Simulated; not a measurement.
## BAsO4: complex band structure

Aim: the decay constants that govern tunnelling through BAsO4.

Program: an electronic-structure code. Level of theory: PBE DFT, plane waves, PAW files, in the first sound run; inputs show where later runs differ. Results are calculated unless marked as measured.

## 1. The structure

Symmetry: I-4, No. 82, tetragonal system. Conventional cell: a = 4.492 Å, b = 4.492 Å, c = 6.812 Å, α = 90.00°, β = 90.00°, γ = 90.00°. Nearest to B lie 4 O at 1.47 Å. Nearest to As lie 4 O at 1.69 Å. Nearest to O lie 1 B at 1.47 Å and 1 As at 1.69 Å. Farther neighbours and most contacts between anions are not listed.

## 2. The bulk crystal and its band edges

The energy window and the wavevectors of the next steps follow from the band edges, so these are searched first, off the mesh as well.

input.yaml reads:

```yaml
crystal:
  lattice:
    - [-2.2459350818, 2.2459350818, 3.4059291035]
    - [2.2459350818, -2.2459350818, 3.4059291035]
    - [2.2459350818, 2.2459350818, -3.4059291035]
  atoms:
    - { symbol: B, position: [0.25, 0.75, 0.5] }
    - { symbol: As, position: [0.0, 0.0, 0.0] }
    - { symbol: O, position: [0.14392095, 0.02663989, 0.43559105] }
    - { symbol: O, position: [0.2916701, 0.85607905, 0.88271894] }
    - { symbol: O, position: [0.59104884, 0.7083299, 0.56440895] }
    - { symbol: O, position: [0.97336011, 0.40895116, 0.11728106] }
kpoints:
  mp_grid: { grid: [7, 7, 7] }
  band_path: { path: [VBM, CBM], npoints: 30 }
scf:
  occupations: { method: fixed }
hamiltonian:
  xc: pbe
output:
  eigenvalues: true
```

The run is started by

```sh
$ dft run input.yaml --threads 2 --pin off --max-ram 4096MiB --backend cpu --events-out ev --progress --plain --runs-dir out
```

Numbers of over 12 decimals in the logs are rounded to 6 here.

The program printed:

```text
Engine: dft, aarch64-unknown-linux-gnu
Pseudopotentials: kind: paw
Pseudopotential: B, paw, valence charge 3, recommended cutoff 420 eV (normal), B.paw
Pseudopotential: As, paw, valence charge 15, recommended cutoff 420 eV (normal), As.paw
Pseudopotential: O, paw, valence charge 6, recommended cutoff 420 eV (normal), O.paw
Functional definition: PBE
  parameter kappa = 0.804
  parameter beta = 0.066725
  exchange = pbe_x(kappa = kappa, mu = beta*pi^2/3)
  correlation = pbe_c(beta = beta)
Crystal: 6 atoms, lattice volume = 68.721 Å³
Basis set: ecut = 420 eV, 1339 PW (Γ)
Bands: 27, of which v1, the nominal top of the filled ones, is band 21 counted from 1 (20 counted from 0)
Symmetry: 4 space group operations
Space group: I-4 (ITA 82), of the structure as read, at distance tolerance 4.1e-5 Å
k-points: 52 of 343 (time reversal used)
Non-local potential: B, projectors of the file, l = 0: 2, l = 1: 2, l = 2: 1
Non-local potential: As, projectors of the file, l = 0: 2, l = 1: 2, l = 2: 3, l = 3: 1
Non-local potential: O, projectors of the file, l = 0: 2, l = 1: 2, l = 2: 1
PAW form: soft (Blöchl's): semilocal exchange-correlation on the pseudo side does not see the compensation charge
PAW one-centre angular grid: B, 110 points (default); XC on 64 Gauss nodes
PAW one-centre angular grid: As, 590 points (default); XC on 64 Gauss nodes
PAW one-centre angular grid: O, 110 points (default); XC on 64 Gauss nodes
Initial density: superposition of atomic densities (neutral atoms: chi_scale 0, normalization atom), corrected by the library's trained network
Initial wavefunctions: pseudopotential atomic-orbital guess
Functional: x = pbe(κ = 0.804, μ = 0.219515), c = pbe(β = 0.066725)
SCF iter   1: F=—  HF=-7281.884426 eV  |F-HF|=—  |Δ(HF+E_count)|=         —  Δρ=1.52e-3  dr2=4.35e-4  ethr=1.77e-3  ⟨swp⟩=4.9  Hψ=5739  notcnv=0  defer=195
preconditioner: auto → none  [insulator: Δε(μ)=4.766 eV  Ē_g=16.475 eV  n_scr=14 (ndim 8)  ℏωp=25.3 eV  f_vac=0.166  ε∞_Penn≈3.4]
SCF iter   2: F=—  HF=-7281.885178 eV  |F-HF|=—  |Δ(HF+E_count)|=   7.52e-4  Δρ=7.49e-4  dr2=9.50e-5  ethr=1.03e-6  ⟨swp⟩=2.0  Hψ=3018  notcnv=0  defer=208
SCF iter   3: F=—  HF=-7281.885530 eV  |F-HF|=—  |Δ(HF+E_count)|=   3.52e-4  Δρ=3.07e-4  dr2=1.41e-5  ethr=2.26e-7  ⟨swp⟩=2.0  Hψ=2349  notcnv=0  defer=205
SCF iter   4: F=—  HF=-7281.885622 eV  |F-HF|=—  |Δ(HF+E_count)|=   9.18e-5  Δρ=4.54e-5  dr2=9.40e-7  ethr=3.36e-8  ⟨swp⟩=2.0  Hψ=2141  notcnv=0  defer=208
iter 5 did not close the SCF: its close was put off for the readings that it lacked (scf_convergence_deferred on its scf_iter line)
SCF iter   5: F=-7281.885622 eV  HF=-7281.885622 eV  |F-HF|=8.29e-8  |Δ(HF+E_count)|=   1.15e-7  Δρ=1.03e-5  dr2=4.71e-8  ethr=2.24e-9  ⟨swp⟩=2.0  Hψ=2401  notcnv=0  defer=208
SCF iter   6: F=-7281.885622 eV  HF=-7281.885622 eV  |F-HF|=8.99e-9  |Δ(HF+E_count)|=   2.68e-8  Δρ=5.29e-6  dr2=1.50e-8  ethr=1.12e-10  ⟨swp⟩=7.1  Hψ=5999  notcnv=0
SCF 1 converged in 6 iterations: F = -7281.885622 eV  dr2 = 1.50e-8
  greatest PAW one-centre occupation: 1.000 electrons in one spin orbital (limit 2), on the As atom at site 1 (counted from 0), in its partial waves of l = 2
NSCF: frozen V_eff on 36 k-points
NSCF: frozen V_eff on 36 k-points
[...]
SCF converged after 6 iterations
Free energy (F): -7281.885622 eV
Harris-Foulkes:  -7281.885622 eV  (|F-HF|=8.99e-9)
Internal energy: -7281.885622 eV  (E = F + TS)
E sigma→0 (E₀):  -7281.885622 eV
Fermi energy:    3.606253 eV
--- Per-component energies (eV) ---
  E_band       = -426.002419
  E_kinetic    = 857.315341
  E_local      = -4086.314516  (includes V_loc(G=0)·N_el)
  E_nonlocal   = -459.932676
  E_hartree    = 1840.569604
  E_xc         = -403.793829
  E_vxc        = -490.891725  (∫ρ·V_xc dr)
  E_paw        = -2555.248259  (= ΣΔE_a)
  E_vpaw       = 72.673982  (= ΣTr[D̂ρ^β])
  E_aug_tail   = 0.010011  (compensation charges beyond the density's cutoff)
  E_ewald      = -2474.491299
  E_smearing   = -0.000000  (= −TS)
  E_closure    = -0.000000  (closes the sum)
  Σ components = -7281.885622   (vs F -7281.885622, Δ=0.00e0)
--- Band table (eV; the first three rows and the last of 52) ---
  k-point 0: bands = [... 17 lower, 2.9140, 3.1018, 3.1018, 3.1588, 8.3738, 11.3833, 13.4491, 13.4491, ... 2 higher]
  k-point 1: bands = [... 17 lower, 2.8518, 2.9221, 3.1642, 3.2412, 8.7363, 11.5928, 12.9805, 13.4310, ... 2 higher]
  k-point 2: bands = [... 17 lower, 2.7847, 2.8504, 3.3128, 3.3723, 9.2757, 12.0019, 12.5055, 13.4036, ... 2 higher]
  k-point 51: bands = [... 17 lower, 2.0811, 2.1737, 3.5747, 3.6063, 9.9490, 11.7930, 12.0666, 12.3686, ... 2 higher]
```

The job ended after 33 s (2 threads of Arm Neoverse N1, shared host; peak memory 0.38 GiB; 52 s of CPU time).

In the SCF lines HF is the Harris–Foulkes energy and dr2 the Hartree energy of the density residual, in eV; the loop may stop once dr2 is under the threshold and the program's other checks hold. Hψ counts applications of the Hamiltonian.

This step gave:

| Item | Value |
| --- | --- |
| free energy | -7281.8856 eV |
| Fermi energy | 3.606 eV |
| gap on the k-mesh | 4.768 eV |
| gap on path | 4.748 eV, by band count; negative where bands overlap |
| direct gap on path | 5.215 eV |
| edge places on path | 0, 0.8378 1/A along the path |

Electronic bands along the path, in eV, zero at the Fermi level (highest filled level under fixed occupations); v1 is the highest filled band, c1 the lowest empty one:

```
  point     v4     v3     v2     v1    c1    c2
    VBM  -1.12  -0.79  -0.27   0.02  5.79  8.59
halfway  -0.90  -0.63  -0.45  -0.21  5.41  8.17
    CBM  -0.69  -0.50  -0.50  -0.45  4.77  7.78
```

The searched edges give 4.75 eV, against 4.77 eV on the mesh.

## 3. Complex bands, plane (001), k-mesh 7×7×7

This step: PBE DFT, plane waves, PAW files; complex bands by layer matching along the plane's normal.

The same crystal is laid in a cell whose first two vectors span the (001) plane (indices of the standard conventional cell, whose axes can be ordered otherwise than in the bulk input). At fixed energy and wavevector in the plane the solver finds all kz, real and complex. A few wavevectors are listed, (0, 0), (-0.5, 0) and (0.5, 0) (two of them one point) in units of the plane's reciprocal vectors; the slowest state needn't be among them.

input.yaml reads:

```yaml
crystal:
  lattice:
    - [4.4918701636, 0.0, 0.0]
    - [0.0, 4.4918701636, 0.0]
    - [2.2459350818, 2.2459350818, 3.4059291035]
  atoms:
    - { symbol: B, position: [0.25, 0.75, 0.5] }
    - { symbol: As, position: [0.0, 0.0, 0.0] }
    - { symbol: O, position: [0.97336011, 0.85607905, 0.73496979] }
    - { symbol: O, position: [0.14392095, 0.7083299, 0.26503021] }
    - { symbol: O, position: [0.2916701, 0.40895116, 0.73496979] }
    - { symbol: O, position: [0.59104884, 0.02663989, 0.26503021] }
kpoints:
  mp_grid: { grid: [7, 7, 7] }
scf:
  occupations: { method: fixed }
hamiltonian:
  xc: pbe
output:
  eigenvalues: true
  transmission:
    leads: [[0, 0]]
    kpoints: [[0.0, 0.0], [-0.5, 0.0], [0.5, 0.0]]
    e_range: [-1.0, 5.75]
    de: 0.13
```

The program printed:

```text
[...]
Crystal: 6 atoms, lattice volume = 68.721 Å³
Basis set: ecut = 420 eV, 1339 PW (Γ)
Bands: 27, of which v1, the nominal top of the filled ones, is band 21 counted from 1 (20 counted from 0)
Symmetry: 4 space group operations
[...]
k-points: 52 of 343 (time reversal used)
[...]
SCF iter   1: F=—  HF=-7281.884346 eV  |F-HF|=—  |Δ(HF+E_count)|=         —  Δρ=1.52e-3  dr2=4.36e-4  ethr=1.77e-3  ⟨swp⟩=4.9  Hψ=5736  notcnv=0  defer=196
[...]
SCF iter   6: F=-7281.885583 eV  HF=-7281.885583 eV  |F-HF|=3.59e-9  |Δ(HF+E_count)|=   7.02e-9  Δρ=2.23e-6  dr2=5.00e-9  ethr=3.92e-11  ⟨swp⟩=7.1  Hψ=6009  notcnv=0
SCF 1 converged in 6 iterations: F = -7281.885583 eV  dr2 = 5.00e-9
[...]
transmission: 5 of 15 steps passed
transmission: 10 of 15 steps passed
transmission: 15 of 15 steps passed
SCF converged after 6 iterations
Free energy (F): -7281.885583 eV
[...]
Internal energy: -7281.885583 eV  (E = F + TS)
E sigma→0 (E₀):  -7281.885583 eV
Fermi energy:    3.606297 eV
[...]
--- Band table (eV; the first three rows and the last of 52) ---
  k-point 0: bands = [... 17 lower, 2.9141, 3.1019, 3.1019, 3.1589, 8.3738, 11.3833, 13.4491, 13.4491, ... 2 higher]
  k-point 1: bands = [... 17 lower, 2.6819, 2.8364, 3.2200, 3.2200, 8.7563, 11.5476, 13.1123, 13.1123, ... 2 higher]
  k-point 2: bands = [... 17 lower, 2.1847, 2.2766, 3.4268, 3.4268, 9.4850, 11.8274, 12.4964, 12.4964, ... 2 higher]
  k-point 51: bands = [... 17 lower, 2.9363, 3.2007, 3.3972, 3.4166, 9.4461, 12.3423, 12.4406, 13.1255, ... 2 higher]
--- Transmission ---
  basis      : 177 plane waves across, 5 finite elements along
  points     : 3, as listed
  energies   : 52 from -1.000000 to 5.630000 eV about the Fermi level, 0.130000 eV apart; the leads are filled to 2.383763 eV, and channels, transmission and decay are at 2.380000 eV
  crystal 0  : O4As1B1, at the sites [0, 0], period 3.4059 Å: whole cells are its period
    offset         : up to 0.0000 Å between an atom of the period and one for which it stands
    channels       : 0.000000e0 a spin
    conductance    : none, the energies end too early or step too widely for 300 K: set another output.transmission.e_range or a lower de, or, where they end at an eighth of basis.ecutwfc, a higher one
    slowest decay  : 0.4326 /Å at (0.0000, 0.0000)
```

Run time: 58 s. Hardware: 2 threads; peak memory 0.52 GiB.

This step gave:

| Item | Value |
| --- | --- |
| level to which the leads are filled | 2.384 eV from the Fermi level |
| decay constant at the filling level, zone centre | 0.4326 Å⁻¹ |
| decay constant at the filling level, slowest listed point | 0.4326 Å⁻¹ |

K parallel (0, 0); values up to 1.5 1/Å, a degenerate pair printed once or twice; energies at which all values exceed this have no row. Im kz of the slowest decaying states against energy, zero at the highest filled level on the SCF mesh:

```
energy (eV)  decay 1 (Å⁻¹)  decay 2 (Å⁻¹)  decay 3 (Å⁻¹)  decay 4 (Å⁻¹)
      -1.00          0.436          0.549          0.606              -
      -0.61          0.116          0.401          0.521          0.626
      -0.35          0.133          0.384          0.561          0.665
       0.04          0.137          0.275          0.494          0.607
       0.30          0.325          0.400          0.556          0.631
       0.69          0.375          0.553          0.633          0.658
       0.95          0.397          0.614          0.673          0.677
       1.34          0.420          0.677          0.689          0.735
       1.60          0.429          0.698          0.707          0.770
       1.99          0.435          0.706          0.740          0.818
       2.38          0.433          0.711          0.762          0.851
       2.64          0.426          0.712          0.773          0.858
       3.03          0.409          0.711          0.783          0.865
       3.29          0.392          0.708          0.787          0.869
       3.68          0.355          0.701          0.788          0.872
       3.94          0.322          0.695          0.786          0.873
       4.33          0.247          0.683          0.779          0.872
       4.59          0.164          0.672          0.771          0.870
       4.98          0.653          0.757          0.865           1.21
       5.24          0.638          0.744          0.860           1.29
       5.63          0.611          0.720          0.850           1.28
```

K parallel (-0.5, 0); values up to 1.5 1/Å, a degenerate pair printed once or twice; energies at which all values exceed this have no row. Im kz of the slowest decaying states against energy, zero at the highest filled level on the SCF mesh:

```
energy (eV)  decay 1 (Å⁻¹)  decay 2 (Å⁻¹)  decay 3 (Å⁻¹)  decay 4 (Å⁻¹)
     -1.000          0.198          0.457          0.465              -
     -0.480          0.120          0.315          0.586              -
      0.040          0.100          0.464          0.679              -
      0.560          0.419          0.645          0.703          0.779
      0.950          0.504          0.722          0.727          0.823
      1.470          0.574          0.747          0.806          0.857
      1.990          0.619          0.767          0.864          0.874
      2.510          0.648          0.783          0.879          0.906
      3.030          0.662          0.797          0.874          0.937
      3.550          0.664          0.813          0.856          0.958
      3.940          0.655          0.831          0.970           1.42
      4.460          0.624          0.823          0.979           1.40
      4.980          0.558          0.814          0.984           1.39
      5.500          0.405          0.807          0.986           1.40
```

K parallel (0.5, 0); values up to 1.5 1/Å, a degenerate pair printed once or twice; energies at which all values exceed this have no row. Table of Im kz of the slowest decaying states by energy, zero at the highest filled level on the SCF mesh:

```
energy (eV)  decay 1 (Å⁻¹)  decay 2 (Å⁻¹)  decay 3 (Å⁻¹)  decay 4 (Å⁻¹)
      -1.00          0.198          0.457          0.465              -
      -0.61          0.374          0.561              -              -
      -0.35          0.185          0.612              -              -
       0.04          0.100          0.464          0.679              -
       0.30          0.326          0.571          0.699          0.727
       0.69          0.452          0.675          0.709          0.796
       0.95          0.504          0.722          0.727          0.823
       1.34          0.560          0.741          0.789          0.850
       1.60          0.587          0.752          0.822          0.862
       1.99          0.619          0.767          0.864          0.874
       2.38          0.642          0.780          0.879          0.896
       2.64          0.653          0.787          0.879          0.914
       3.03          0.662          0.797          0.874          0.937
       3.29          0.665          0.804          0.867          0.948
       3.68          0.662          0.821          0.846          0.962
       3.94          0.655          0.831          0.970           1.42
       4.33          0.634          0.825          0.977           1.41
       4.59          0.612          0.821          0.981           1.40
       4.98          0.558          0.814          0.984           1.39
       5.24          0.500          0.810          0.986           1.39
       5.63          0.324          0.806          0.986           1.40
```

At the listed wavevectors the last open channel is at -0.09 eV and the next at +4.85 eV on the grid. At +2.38 eV, the grid energy nearest the filling level (the middle of the gap on the SCF mesh), the slowest state at the listed wavevectors decays with κ = 0.433 Å⁻¹, its amplitude falling by e over 2.3 Å. Through 1 nm of this crystal that state's transmission falls by exp(−2 × 0.433 Å⁻¹ × 10 Å) = 1.7e-4.

## 4. Decay over the two-dimensional zone

The listed points could miss the slowest state, so one energy near mid-gap is solved on a mesh of 12×12.

input.yaml, as its differences from that of step 3:

```diff
@@ -20,6 +20,2 @@
   eigenvalues: true
-  transmission:
-    leads: [[0, 0]]
-    kpoints: [[0.0, 0.0], [-0.5, 0.0], [0.5, 0.0]]
-    e_range: [-1.0, 5.75]
-    de: 0.13
+  transmission: { leads: [[0, 0]], kmesh: [12, 12], e_range: [2.37, 2.38], de: 0.05 }
```

The program printed:

```text
[...]
Crystal: 6 atoms, lattice volume = 68.721 Å³
Basis set: ecut = 420 eV, 1339 PW (Γ)
Bands: 27, of which v1, the nominal top of the filled ones, is band 21 counted from 1 (20 counted from 0)
Symmetry: 4 space group operations
[...]
k-points: 52 of 343 (time reversal used)
[...]
SCF iter   1: F=—  HF=-7281.884346 eV  |F-HF|=—  |Δ(HF+E_count)|=         —  Δρ=1.52e-3  dr2=4.36e-4  ethr=1.77e-3  ⟨swp⟩=4.9  Hψ=5736  notcnv=0  defer=196
[...]
SCF iter   6: F=-7281.885583 eV  HF=-7281.885583 eV  |F-HF|=3.59e-9  |Δ(HF+E_count)|=   7.02e-9  Δρ=2.23e-6  dr2=5.00e-9  ethr=3.92e-11  ⟨swp⟩=7.1  Hψ=6009  notcnv=0
SCF 1 converged in 6 iterations: F = -7281.885583 eV  dr2 = 5.00e-9
[...]
transmission: 40 of 370 steps passed
transmission: 80 of 370 steps passed
[...]
transmission: 370 of 370 steps passed
SCF converged after 6 iterations
Free energy (F): -7281.885583 eV
[...]
Internal energy: -7281.885583 eV  (E = F + TS)
E sigma→0 (E₀):  -7281.885583 eV
Fermi energy:    3.606297 eV
[...]
--- Band table (eV; the first three rows and the last of 52) ---
  k-point 0: bands = [... 17 lower, 2.9141, 3.1019, 3.1019, 3.1589, 8.3738, 11.3833, 13.4491, 13.4491, ... 2 higher]
  k-point 1: bands = [... 17 lower, 2.6819, 2.8364, 3.2200, 3.2200, 8.7563, 11.5476, 13.1123, 13.1123, ... 2 higher]
  k-point 2: bands = [... 17 lower, 2.1847, 2.2766, 3.4268, 3.4268, 9.4850, 11.8274, 12.4964, 12.4964, ... 2 higher]
  k-point 51: bands = [... 17 lower, 2.9363, 3.2007, 3.3972, 3.4166, 9.4461, 12.3423, 12.4406, 13.1255, ... 2 higher]
--- Transmission ---
  basis      : 177 plane waves across, 5 finite elements along
  points     : 74, standing for a mesh of 12 x 12
  energies   : 1 from 2.370000 to 2.370000 eV about the Fermi level; the leads are filled to 2.383763 eV, and channels, transmission and decay are at 2.370000 eV
  crystal 0  : O4As1B1, at the sites [0, 0], period 3.4059 Å: whole cells are its period
[...]
channels       : 0.000000e0 a spin
    conductance    : none, crystal 0 has no channel at the energies, or these end too early or step too widely for 300 K: set another output.transmission.e_range or a lower de, or, where they end at an eighth of basis.ecutwfc, a higher one
    slowest decay  : 0.4327 /Å at (0.0000, 0.0000)
```

Run time: 1.8 min. Hardware: 2 threads; peak memory 0.5 GiB.

This step gave:

```yaml
least_decay_constant_on_the_mesh: 0.4327 Å⁻¹
```

Slowest decay constant (1/Å; 0 where a channel is open) over k1 and k2. At 2.3700 eV from the Fermi level.

Ten even steps from '0' (0.433) to '9' (0.809):
```
999976555689
987766555679
766556555579
655555555567
555551015666
555550005555
566651015555
676555555555
797555565566
997655566778
998655567999
999765556799
```
Columns: k1 (b1) from -0.5 to 0.417; rows upwards: k2 (b2) from -0.5 to 0.417.

The least value on the mesh is 0.433 Å⁻¹ at +2.37 eV. At that energy the listed points give about 0.433 Å⁻¹ by interpolation, so the mesh holds no clearly slower state.

[end of part 1 of 3]

[Logs are printed without paths, hosts, clocks, repeated set-up lines and the standing remarks that a program may print on its own settings, such as how far it seeks lower states.]

[Hosts, paths, dates, database ids (printed as entryN), source tags and the programs' standing remarks are cut or masked in the printed files.]
